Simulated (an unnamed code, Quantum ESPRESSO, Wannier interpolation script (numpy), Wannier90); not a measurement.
# Berry curvature and Hall response of MnSi, part 2 of 3

How large a transverse current does the Berry curvature of MnSi drive, and how does it follow the filling?

Quantum ESPRESSO and Wannier90; PBE, plane waves, spinors with spin–orbit coupling; Wannier interpolation.

So far. Step 2 (The state with spin–orbit coupling): The largest moment ends at 1.1 μB, far under the largest typed one.

The database entry behind the starting cell differs from later determinations by our own check (0.1 to 0.3 % short, probably kX units), so it need not match the best structure at ambient conditions.

### 7. Check of the interpolation

Level of this step: PBE plane-wave DFT on spinors with spin-orbit coupling, PseudoDojo norm-conserving fully relativistic potentials; Wannier interpolation (Wannier90).

Before any sum the model is held against the path.

Input file w.win:

```
(the same file with)
geninterp = true
```

Started as:

```bash
OMP_NUM_THREADS=1 postw90.x w > geninterp.out
```

The program printed:

```text
[excerpt: banners, tables of k-points and intermediate centres left out]
                                    SYSTEM
                                    ------
                              Lattice Vectors (Ang)
                    a_1     4.548000   0.000000   0.000000
                    a_2     0.000000   4.548000   0.000000
                    a_3     0.000000   0.000000   4.548000
                   Unit Cell Volume:      94.07221  (Ang^3)
                        Reciprocal-Space Vectors (Ang^-1)
                    b_1     1.381527   0.000000   0.000000
                    b_2     0.000000   1.381527   0.000000
                    b_3     0.000000   0.000000   1.381527
 *----------------------------------------------------------------------------*
 |   Site       Fractional Coordinate          Cartesian Coordinate (Ang)     |
 +----------------------------------------------------------------------------+
 | mn   1   0.13800   0.13800   0.13800   |    0.62762   0.62762   0.62762    |
 | mn   2   0.36200   0.86200   0.63800   |    1.64638   3.92038   2.90162    |
 | mn   3   0.63800   0.36200   0.86200   |    2.90162   1.64638   3.92038    |
 | mn   4   0.86200   0.63800   0.36200   |    3.92038   2.90162   1.64638    |
 | si   1   0.84600   0.84600   0.84600   |    3.84761   3.84761   3.84761    |
 | si   2   0.65400   0.15400   0.34600   |    2.97439   0.70039   1.57361    |
 | si   3   0.34600   0.65400   0.15400   |    1.57361   2.97439   0.70039    |
 | si   4   0.15400   0.34600   0.65400   |    0.70039   1.57361   2.97439    |
 *----------------------------------------------------------------------------*
 *-------------------------------- POSTW90 -----------------------------------*
 |  Number of Wannier Functions               :               104             |
[... cut ...]
 |  Global interpolation k-points defined     :                 F             |
 *----------------------------------------------------------------------------*
 *----------------------------------------------------------------------------*
 *------------------------Generic Band Interpolation--------------------------*
 |  Compute Properties at given k-points      :                 T             |
 |  Calculate band gradients                  :                 F             |
 |  Write data into a single file             :                 T             |
 *----------------------------------------------------------------------------*
 *---------------------------------- K-MESH ----------------------------------*
 +----------------------------------------------------------------------------+
 |                    Distance to Nearest-Neighbour Shells                    |
 |                    ------------------------------------                    |
 |          Shell             Distance (Ang^-1)          Multiplicity         |
 |          -----             -----------------          ------------         |
 +----------------------------------------------------------------------------+
 | The b-vectors are chosen automatically                                     |
 | The following shells are used:                       1                     |
 +----------------------------------------------------------------------------+
 |                        Shell   # Nearest-Neighbours                        |
 |                        -----   --------------------                        |
 |                          1               6                                 |
 +----------------------------------------------------------------------------+
 | Completeness relation is fully satisfied [Eq. (B1), PRB 56, 12847 (1997)]  |
 +----------------------------------------------------------------------------+
 |                  b_k Vectors (Ang^-1) and Weights (Ang^2)                  |
 |                  ----------------------------------------                  |
 |            No.         b_k(x)      b_k(y)      b_k(z)        w_b           |
 |            ---        --------------------------------     --------        |
 +----------------------------------------------------------------------------+
 |                           b_k Directions (Ang^-1)                          |
 |                           -----------------------                          |
 |            No.           x           y           z                         |
 |            ---        --------------------------------                     |
 +----------------------------------------------------------------------------+
 Reading restart information from file w.chk :
 written on   at 03:15:26 ... done
 *---------------------------------------------------------------------------*
 |                      Generic Band Interpolation routines                  |
 *---------------------------------------------------------------------------*
 |                                All done.                                  |
 *---------------------------------------------------------------------------*
 *===========================================================================*
 *===========================================================================*
 All done: postw90 exiting
[key lines of the parts left out:]
|  Fermi energy (eV)                         :             0.000             |
```

Wannier model against the run's bands. The electronic bands at the labelled points (eV, zero at the Fermi level; # counts the bands kept):

| point | #33 | #34 | #35 | #36 | #37 | #38 | #39 | #40 |
| --- | --- | --- | --- | --- | --- | --- | --- | --- |
| Γ | -0.53 | -0.50 | -0.50 | 0.54 | 0.55 | 0.56 | 0.62 | 0.63 |
| halfway | -0.61 | -0.47 | -0.17 | 0.10 | 0.21 | 0.41 | 0.50 | 0.82 |
| X | -0.45 | -0.43 | -0.32 | -0.29 | 0.06 | 0.07 | 0.55 | 0.57 |
| halfway | -0.49 | -0.47 | -0.35 | -0.33 | 0.17 | 0.17 | 0.24 | 0.25 |
| M | -0.63 | -0.61 | -0.52 | -0.50 | -0.31 | -0.28 | 0.54 | 0.55 |
| halfway | -0.79 | -0.59 | -0.29 | 0.07 | 0.08 | 0.20 | 0.42 | 0.45 |
| Γ | -0.53 | -0.50 | -0.50 | 0.54 | 0.55 | 0.56 | 0.62 | 0.63 |
| halfway | -0.80 | -0.54 | -0.47 | 0.02 | 0.09 | 0.22 | 0.31 | 0.40 |
| R | 0.02 | 0.02 | 0.04 | 0.04 | 0.17 | 0.17 | 0.21 | 0.21 |
| halfway | -0.65 | -0.64 | -0.28 | -0.25 | 0.13 | 0.14 | 0.23 | 0.24 |
| X | -0.45 | -0.43 | -0.32 | -0.29 | 0.06 | 0.07 | 0.55 | 0.57 |

The same for DFT:

| point | #33 | #34 | #35 | #36 | #37 | #38 | #39 | #40 |
| --- | --- | --- | --- | --- | --- | --- | --- | --- |
| Γ | -0.53 | -0.50 | -0.50 | 0.54 | 0.55 | 0.56 | 0.62 | 0.63 |
| X | -0.46 | -0.43 | -0.30 | -0.28 | 0.09 | 0.10 | 0.57 | 0.58 |
| M | -0.64 | -0.63 | -0.53 | -0.53 | -0.29 | -0.29 | 0.55 | 0.56 |
| Γ | -0.53 | -0.50 | -0.50 | 0.54 | 0.55 | 0.56 | 0.62 | 0.63 |
| R | 0.04 | 0.04 | 0.04 | 0.04 | 0.20 | 0.20 | 0.22 | 0.22 |
| X | -0.46 | -0.43 | -0.30 | -0.28 | 0.09 | 0.10 | 0.57 | 0.58 |

This step gave:

- miss along the path near the Fermi energy, r.m.s.: 0.0141 eV
- miss along the path near the Fermi energy, largest: 0.0844 eV

### 8. Berry-phase sums

Now the model is summed over the zone. Several meshes show the convergence; the finer ones use the symmetry of the state to skip equivalent points.

A script takes Wannier90's subspace and gauge as they are, with no iterations of its own, and reads the exact spin matrices. Pairs of states closer than 0.02 eV are damped in the spin and orbital sums (the key broadening serves the optics alone). Meshes are rounded to multiples of the Wannier mesh, and the results are averaged over the point group, which imposes its zeros and equalities. The key l_leaves_out drops the listed p shells from the orbital operator. Vectors are given as (σ_yz, σ_zx, σ_xy). The axis is that of the majority spin, which the programs print as a positive magnetization (up less down electrons); the magnetic moment of electrons points against their spin, so papers that count along it give the other sign.

Input file berry.in:

```
seed = w
model = wannier90
reduce_mesh = true
fermi_energy = 15.84414
temperature = 300
threads = 8
electrons = 44
moments = 0.763 0.763 0.001  0.763 0.763 -0.001  0.763 0.764 -0.001  0.763 0.764 0.001  -0.036 -0.036 -0.000  -0.036 -0.036 0.000  -0.036 -0.036 -0.000  -0.036 -0.036 0.000
meshes = 12 12 12  24 24 24  36 36 36
outer_window = 2.74 55.01
frozen_window = 2.74 17.84
l_leaves_out = 2 5 8 11  # p shells of the metals
broadening = 0.2
plane = -0.0 -0.5 -0.5  0 1 0  0 0 1
plane_points = 61
node_window = 0.2
node_mesh = 10
```

Started as:

```bash
python berry.py berry.in
```

The program printed:

```text
Wannier interpolation of Berry-phase quantities

 bands 210, functions 104, k-points 27 (3 3 3), neighbours 6
 states in the outer window: 202 to 209; frozen: 54 to 55
 subspace: Omega_I = 69.5615 A^2 [...]; least singular value of the projections 2.74e-01; [...]; share on the trial orbitals 0.9453
 total spread 130.9508 A^2
   n      centre (A)                     spread (A^2)
   1    0.6210    0.6208    0.6208     2.0230
   2    0.6209    0.6208    0.6208     2.0229
   3    0.5529    0.6881    0.6843     1.9534
   4    0.5528    0.6873    0.6838     1.9533
   5    0.6830    0.5520    0.6868     1.9534
   6    0.6830    0.5519    0.6869     1.9532
[...]
sums are averaged over 2 operations of the point group (1 with time reversal)
 Fermi level of the model for 44 electrons at 300 K: 15.8111 eV (-33 meV from the typed one)
 model ready after 34 s

 anomalous Hall conductivity at the Fermi level (S/cm)
   mesh            T = 0: yz          zx          xy    |  T: yz          zx          xy       seconds   points summed
   12   12   12        -32.8        -5.0         0.0  |      -107.4       -61.4         0.0      10.3      1728
   24   24   24       -256.5      -177.6         0.0  |       -87.6      -114.3         0.0      48.8      8640
   36   36   36        -97.3      -107.2         0.0  |      -126.8      -131.3         0.0     150.3     27216
 mesh 12 12 12: spin Hall z:xy x:yz y:zx       8.6     -36.2     -21.2; orbital    1779.4    1903.5    1857.3; Nernst   0.011  -0.305   0.000
 mesh 24 24 24: spin Hall z:xy x:yz y:zx       6.9     -34.4     -31.9; orbital    1845.3    1842.2    1835.1; Nernst   0.350  -0.335   0.000
 mesh 36 36 36: spin Hall z:xy x:yz y:zx       7.6     -36.4     -34.0; orbital    1851.8    1844.3    1840.2; Nernst  -0.185  -0.456   0.000
 largest part removed by the averaging on the shifted mesh 12 12 12 (noise of model and mesh): ahc 62, shc 22, ohc 17

 at the Fermi level, T = 300 K: states below 44.001, density of states 3.837 /eV a cell
 anomalous Nernst conductivity yz zx xy (A/(m K)):    -0.185    -0.456     0.000
 plasma energies xx yy zz (eV):    2.265    2.265    2.269
 spin moment of the model (muB):    2.835    2.835    0.000
 orbital moment about the atoms (muB):   0.0869   0.0872   0.0000
 spin Hall conductivity ((hbar/e) S/cm); rows current, columns field
   x         0.0        0.0       26.4
             0.0        0.0      -36.4
           -45.9       50.1        0.0
   y         0.0        0.0       53.7
             0.0        0.0      -39.4
           -34.0       26.1        0.0
   z        -2.1        7.6        0.0
            25.6        2.5        0.0
             0.0        0.0        0.0
 orbital (atom-centred) Hall conductivity ((hbar/e) S/cm); rows current, columns field
   x         0.0        0.0       -3.0
             0.0        0.0     1844.3
            12.2    -1954.0        0.0
   y         0.0        0.0    -1953.5
             0.0        0.0        1.7
          1840.2      -12.8        0.0
   z         7.0     1851.8        0.0
         -1952.0       -2.7        0.0
             0.0        0.0        1.9
 Berry curvature dipole D_ab:  -0.0689   0.0025   0.0000   0.0090   0.0248   0.0000   0.0000   0.0000  -0.0075

[...]
curvature map on 61 x 61 points: largest |Omega| x y z (A^2)       16.7       80.5      151.1

 touching points of neighbouring bands within 0.2 eV: 40 found (87 s; the search isn't exhaustive)
    k (fractional)              lower band  E-EF (eV)  Chern number
   0.1860  -0.2755   0.3413       45       0.140 line or unresolved
  -0.3084   0.2693   0.2713       45       0.144 line or unresolved
  -0.2759   0.3450  -0.0005       45       0.135 line or unresolved
   0.1920  -0.2758  -0.3391       45       0.140 line or unresolved
   0.4978  -0.4828   0.4931       43       0.085 line or unresolved
  -0.3096   0.2689  -0.2714       45       0.144 line or unresolved
  -0.4914  -0.2922  -0.4969       43      -0.075 line or unresolved
  -0.2851  -0.2732  -0.2937       45       0.141 line or unresolved
  -0.2901  -0.3851  -0.0016       46       0.183 line or unresolved
  -0.0002  -0.2953   0.3065       45       0.119 line or unresolved
   0.4972   0.1482  -0.4149       45      -0.115 line or unresolved
   0.0896   0.4445   0.4939       45      -0.192 line or unresolved
  -0.3610   0.2737   0.1666       45       0.144 line or unresolved
  -0.1802  -0.3212   0.2901       45       0.133 line or unresolved
   0.1051   0.3992  -0.2897       46       0.185 line or unresolved
   0.3257   0.3656   0.4990       45       0.128 line or unresolved
  -0.2651   0.2348   0.0018       44       0.103 line or unresolved
   0.2388  -0.3593  -0.3665       44      -0.052       -1
  -0.2863  -0.2615   0.3015       45       0.141 line or unresolved
   0.0857  -0.2524   0.2485       44       0.109 line or unresolved
  -0.2279  -0.3614  -0.3696       44      -0.057       -1
   0.4956   0.2160   0.3936       45      -0.033 line or unresolved
  -0.3701   0.2418  -0.3586       44      -0.051       -1
  -0.2330   0.3635   0.3792       44      -0.060       -1
  -0.3569  -0.3672   0.2357       44      -0.049       -1
   0.3992   0.4069   0.4155       42      -0.092       +1
   0.0891  -0.2492  -0.2516       44       0.109 line or unresolved
  -0.4774  -0.3915  -0.4617       44       0.098       +1
   0.3227   0.3242   0.3251       44       0.020       +1
  -0.3862  -0.4748  -0.4634       44       0.094       +1
  -0.4632  -0.4680  -0.3891       44       0.094       +1
  -0.3566  -0.3667  -0.2347       44      -0.049       -1
   0.2370  -0.3595   0.3677       44      -0.054       -1
  -0.4635  -0.4686   0.3876       44       0.092       +1
  -0.3734  -0.2318  -0.3594       44      -0.055       -1
   0.3746  -0.2262  -0.3659       44      -0.065       -1
  -0.3646   0.3700   0.2288       44      -0.062       -1
   0.3983   0.4069  -0.4157       42      -0.092       +1
  -0.2274  -0.3607   0.3695       44      -0.057       -1
  -0.3632   0.3681  -0.2299       44      -0.060       -1

 done after 388 s
```

The job ended after 6.5 min (8 threads; peak memory 1.3 GiB).

Counting electrons on the dense mesh moves the Fermi energy by -33 meV from the typed one; the mesh and smearing of the self-consistent run and the miss of the model all enter. All sums of the script use the moved value.

The model follows the run's bands within 1.5 eV of the Fermi energy to 14 meV r.m.s. and 84 meV at worst, inside the 50 and 400 meV that were set as limits.

On the meshes from coarse to fine the Hall conductivity along the spin axis at 300 K reads -119, -143 and -183 S/cm. The last step changes it by about 22 %, so the sum is not converged.

T = 300 K, mesh [36, 36, 36]. Table of anomalous Hall conductivity by shift of the Fermi energy, zero at the neutral filling:

| shift of the Fermi energy (eV) | yz (S/cm) | zx (S/cm) |
| --- | --- | --- |
| -1.50 | 94.2 | 190 |
| -1.35 | 245 | 224 |
| -1.20 | 228 | 223 |
| -1.05 | 56.4 | 12 |
| -0.95 | -92.6 | -196 |
| -0.80 | -88.6 | -102 |
| -0.65 | -99.5 | -182 |
| -0.50 | -337 | -315 |
| -0.35 | -198 | -202 |
| -0.20 | -156 | -177 |
| -0.05 | -143 | -179 |
| 0.00 | -127 | -131 |
| 0.05 | -121 | -117 |
| 0.20 | -60.7 | -4 |
| 0.35 | 33.7 | 34.6 |
| 0.50 | 23.3 | 19.4 |
| 0.65 | -19.1 | 0.6 |
| 0.80 | 31.3 | 31.7 |
| 0.95 | 20.1 | 45.2 |
| 1.05 | -14.6 | 5.2 |
| 1.20 | -15.5 | -39.8 |
| 1.35 | -51.1 | -27.8 |
| 1.50 | -2.5 | -7.6 |

Sign(Ω) log10(1 + |Ω|/Å²), Ω along x of the filled states over k along [0.0, 1.0, 0.0] and k along [0.0, 0.0, 1.0].

Ten even steps from '_' (-0.48) to '@' (0.18), each cell a mean:
```
######%%%%%%%%%%%%%%%%%%%%%%%%%%%%%%%%%%%%%%%%####%%%%######
##############%%%%%%%%@@@@@@%%%%%%@@@@%%%%%%####%%@@########
######%%%%****%%%%%%@@@@@@@@%%%%@@@@@@@@%%%%##**##@@%%######
--**####++__==##%%@@@@@@@@%%%%%%%%%%%%%%%%%%%%**--%%@@%%**--
%%%%##++--__==%%%%@@@@@@%%%%%%%%%%%%%%%%%%%%@@**==**##%%%%%%
%%%%%%##**++%%%%%%%%%%%%##########%%%%%%%%%%%%%%##%%%%%%%%%%
%%%%######**%%%%%%%%%%################%%%%%%%%%%%%%%%%%%%%%%
##########**%%%%%%%%%%################%%%%%%%%%%%%%%%%######
############%%%%%%%%%%##################%%%%%%%%%%%%########
############%%%%%%%%%%%%##################%%%%%%%%##########
############%%%%%%%%%%%%%%%%%%%%%%%%########%%%%############
############%%%%%%%%%%%%##################%%%%%%############
####****####%%%%%%%%%%##################%%%%%%%%############
####******##%%%%%%%%%%################%%%%%%@@%%%%##########
########****%%@@%%%%%%################%%%%%%@@%%%%%%########
##########**@@@@%%%%%%%%############%%%%%%%%@@%%%%%%%%%%%%%%
%%%%%%####++@@@@@@%%%%%%############%%%%%%%%@@%%%%%%%%%%%%%%
%%%%##**==..++%%@@@@@@%%%%%%%%######%%%%%%@@@@%%##%%%%%%%%%%
..##%%@@##--**%%@@@@@@%%%%%%######%%%%%%%%%%@@@@@@@@@@@@##::
%%%%%%%%@@@@@@%%%%%%%%%%%%%%%%%%%%%%%%%%%%%%%%@@@@@@%%%%%%%%
%%%%%%%%%%%%@@%%%%%%%%%%%%%%@@@@%%%%%%%%%%%%%%%%@@@@%%%%%%%%
####%%%%%%%%%%%%%%%%%%%%%%%%%%%%%%%%%%%%%%%%%%%%%%%%%%######
```
Columns: k along [0.0, 1.0, 0.0] from -0.5 to 0.5; rows upwards: k along [0.0, 0.0, 1.0] from -0.5 to 0.5.

Touching points found near the Fermi energy:

| k1 | k2 | k3 | lower band of the model | E - EF (eV) | Chern number (0: line or unresolved) |
| --- | --- | --- | --- | --- | --- |
| 0.186 | -0.2755 | 0.3413 | 45 | 0.14 | 0 |
| -0.3084 | 0.2693 | 0.2713 | 45 | 0.144 | 0 |
| -0.2759 | 0.345 | -5.00e-4 | 45 | 0.135 | 0 |
| 0.192 | -0.2758 | -0.3391 | 45 | 0.14 | 0 |
| 0.4978 | -0.4828 | 0.4931 | 43 | 0.085 | 0 |
| -0.3096 | 0.2689 | -0.2714 | 45 | 0.144 | 0 |
| -0.4914 | -0.2922 | -0.4969 | 43 | -0.075 | 0 |
| -0.2851 | -0.2732 | -0.2937 | 45 | 0.141 | 0 |
| -0.2901 | -0.3851 | -0.0016 | 46 | 0.183 | 0 |
| -2.00e-4 | -0.2953 | 0.3065 | 45 | 0.119 | 0 |
| 0.4972 | 0.1482 | -0.4149 | 45 | -0.115 | 0 |
| 0.0896 | 0.4445 | 0.4939 | 45 | -0.192 | 0 |
| -0.361 | 0.2737 | 0.1666 | 45 | 0.144 | 0 |
| -0.1802 | -0.3212 | 0.2901 | 45 | 0.133 | 0 |
| 0.1051 | 0.3992 | -0.2897 | 46 | 0.185 | 0 |
| 0.3257 | 0.3656 | 0.499 | 45 | 0.128 | 0 |
| -0.2651 | 0.2348 | 0.0018 | 44 | 0.103 | 0 |
| 0.2388 | -0.3593 | -0.3665 | 44 | -0.052 | -1 |
| -0.2863 | -0.2615 | 0.3015 | 45 | 0.141 | 0 |
| 0.0857 | -0.2524 | 0.2485 | 44 | 0.109 | 0 |
| -0.2279 | -0.3614 | -0.3696 | 44 | -0.057 | -1 |
| 0.4956 | 0.216 | 0.3936 | 45 | -0.033 | 0 |
| -0.3701 | 0.2418 | -0.3586 | 44 | -0.051 | -1 |
| -0.233 | 0.3635 | 0.3792 | 44 | -0.06 | -1 |
| -0.3569 | -0.3672 | 0.2357 | 44 | -0.049 | -1 |
| 0.3992 | 0.4069 | 0.4155 | 42 | -0.092 | 1 |
| 0.0891 | -0.2492 | -0.2516 | 44 | 0.109 | 0 |
| -0.4774 | -0.3915 | -0.4617 | 44 | 0.098 | 1 |
| 0.3227 | 0.3242 | 0.3251 | 44 | 0.02 | 1 |
| -0.3862 | -0.4748 | -0.4634 | 44 | 0.094 | 1 |
| -0.4632 | -0.468 | -0.3891 | 44 | 0.094 | 1 |
| -0.3566 | -0.3667 | -0.2347 | 44 | -0.049 | -1 |
| 0.237 | -0.3595 | 0.3677 | 44 | -0.054 | -1 |
| -0.4635 | -0.4686 | 0.3876 | 44 | 0.092 | 1 |
| -0.3734 | -0.2318 | -0.3594 | 44 | -0.055 | -1 |
| 0.3746 | -0.2262 | -0.3659 | 44 | -0.065 | -1 |
| -0.3646 | 0.37 | 0.2288 | 44 | -0.062 | -1 |
| 0.3983 | 0.4069 | -0.4157 | 42 | -0.092 | 1 |
| -0.2274 | -0.3607 | 0.3695 | 44 | -0.057 | -1 |
| -0.3632 | 0.3681 | -0.2299 | 44 | -0.06 | -1 |

[end of part 2 of 3]

[Logs and program files are shortened in this print: banners, set-up blocks, solver, clock and traceback lines can be left out without a mark of their own.]

[Logs are printed without paths, hosts, clocks, repeated set-up lines and the standing remarks that a program may print on its own settings, such as how far it seeks lower states.]

[Hosts, paths, dates, database ids (printed as entryN), source tags and the programs' standing remarks are cut or masked in the printed files.]

[Where a cell is said to come from a database of computed structures, the database is the Materials Project.]

[Lattice constants of own cells that a recipe calls measured were typed without a cited source.]

[This study's Quantum ESPRESSO runs used version 7.5.]
